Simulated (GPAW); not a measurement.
Computed results, one entry a study.

```
! title: How NaH absorbs and reflects light
! method: DFT, PBE, plane-wave PAW (GPAW data sets), scalar-relativistic, RPA, optical limit (and 2 further levels or steps)
! program: GPAW 26.7.0
! settings of one run: response mesh 12×12×12, line width 0.15 eV, local field cutoff 50 eV, cutoff 500 eV, RPA kernel
! cost: 3 runs, 49 s in all on 1 thread of Arm Neoverse V1, shared host (the runs of this entry)
! notes: Excitons and phonon-assisted transitions are missing; PBE gaps are as a rule too small, which pulls the onset down and ε∞ up. Distinct maxima of Im ε, read by a parabola through the highest points, lie at 5.56 eV (7.8), 6.64 eV (3.7) and 7.52 eV (2.2).
! electronic dielectric constant ε∞, mean over x, y and z (by symmetry where fewer were run) (RPA): 2.82
! main peak of Im epsilon, first axis: 5.56 eV
! centre of weight of the strongest loss peak in the window, first axis: 10.6 eV
CELL_PARAMETERS angstrom
0.00000 2.44000 2.44000
2.44000 0.00000 2.44000
2.44000 2.44000 0.00000
ATOMIC_POSITIONS crystal
Na 0.00000 0.00000 0.00000
H 0.50000 0.50000 0.50000
```

[Machine, clock and banner lines and Python warnings are left out of the logs.]

[Logs are printed without paths, hosts, clocks, repeated set-up lines and the standing remarks that a program may print on its own settings, such as how far it seeks lower states.]

[Hosts, paths, dates, database ids (printed as entryN), source tags and the programs' standing remarks are cut or masked in the printed files.]
